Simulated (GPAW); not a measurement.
Two runs on KCl (Sylvite).

```
K Cl
1.0
     0.00000    3.14647    3.14647
     3.14647    0.00000    3.14647
     3.14647    3.14647    0.00000
K Cl
1 1
Direct
  0.00000 0.00000 0.00000
  0.50000 0.50000 0.50000
```

The cell and positions come from the Crystallography Open Database and are kept as given unless a step says otherwise.

The first (GPAW, G0W0 on PBE, PAW, 4×4×4 mesh, 341 bands, screening to 180 eV, Godby-Needs plasmon pole) moved the gap on the mesh from 5.19 eV to 8.04 eV.

**Question.** What gap does the second give (GPAW, G0W0 on PBE, PAW, 4×4×4 mesh, 341 bands, screening to 180 eV, full frequency, Hilbert transform)?

8.14 eV, that is +0.11 eV from the first. The treatment of frequency matters here.

These stock PAW sets were not made for GW.

In the G0W0 run levels were corrected at 1 k point alone, so a gap called «on the mesh» is the least over those, and an edge elsewhere would be missed.

Wall times in the study that this comes from, which may hold more runs than are used here (GPAW, PBE, KCl, 2 atoms, cutoff 450 eV), all on 4 MPI ranks of Arm Neoverse V1, shared host:

| run | k-mesh | bands | screening cutoff | frequencies | wall time |
| --- | --- | --- | --- | --- | --- |
| SCF | 6×6×6 | – | – | – | 7.2 s |
| states at fixed density | 4×4×4 | 745 | – | – | 13 s |
| G0W0 | 4×4×4 | 341 | 180 eV | plasmon pole | 2 min |
| G0W0 | 4×4×4 | 341 | 180 eV | full frequency | 6.6 min |

Each time is that of one step. Some steps read the files of earlier runs, which need not all be listed here.

[Paths, hosts, dates, memory and timing lines, banners, echoed tables and standing remarks are left out of the program output.]

[Logs are printed without paths, hosts, clocks, repeated set-up lines and the standing remarks that a program may print on its own settings, such as how far it seeks lower states.]

[Runs of the session that timed out or met a known fault of the program may be left out.]

[Hosts, paths, dates, database ids (printed as entryN), source tags and the programs' standing remarks are cut or masked in the printed files.]
